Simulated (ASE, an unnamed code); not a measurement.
## Ta2H10C4Cl8O3 (P2_1/c) (108 atoms): a reference run and its variants

The cell holds 108 atoms: 8 Ta, 40 H, 16 C, 32 Cl and 12 O. Cell: a = 6.639 Å, b = 26.008 Å, c = 10.653 Å, α = 90.0°, β = 114.3°, γ = 90.0°. It derives from Ta2H10C4Cl8O3 (P2_1/c), repeated 1×1×1. Ta2H10C4Cl8O3, space group P2_1/c, structure from the Crystallography Open Database, 1 x 1 x 1 conventional cells; every coordinate displaced by a Gaussian of 0.02 Å; bonds to H set to neutron lengths (C-H 1.089, N-H 1.015, O-H 0.983, B-H 1.19 Å) where the listed ones are shorter.

Geometry: as in the input.

Reference run: Kohn-Sham DFT, PBE+D4, PAW (set soft_2), plane waves (unnamed code), cutoff 420 eV, k-mesh 2×1×2, gaussian smearing of 0.05 eV.

```
r.m.s. force component                           : 0.6581 eV/Å
pressure                                         : 1.912 GPa
gap (highest filled to lowest empty level) : 2.724 eV
SCF cycles                                       : 11
time                                             : 56 s on 4 threads of Intel Xeon 6975P-C (Granite Rapids), shared host
```

Variants, in no order:
A. cutoff 350 eV
B. cutoff 500 eV
C. Γ point alone

**Question.** Rank the variants by how far their forces lie from the reference's, least first.

B, A, C.

```
         variant  Δ force, r.m.s. (meV/Å)  share of r.m.s. force (%)
B. cutoff 500 eV                     3.81                      0.579
A. cutoff 350 eV                     18.1                       2.74
C. Γ point alone                     55.7                       8.46
```

[Logs are printed without paths, hosts, clocks, repeated set-up lines and the standing remarks that a program may print on its own settings, such as how far it seeks lower states.]

[Hosts, paths, dates, database ids (printed as entryN), source tags and the programs' standing remarks are cut or masked in the printed files.]
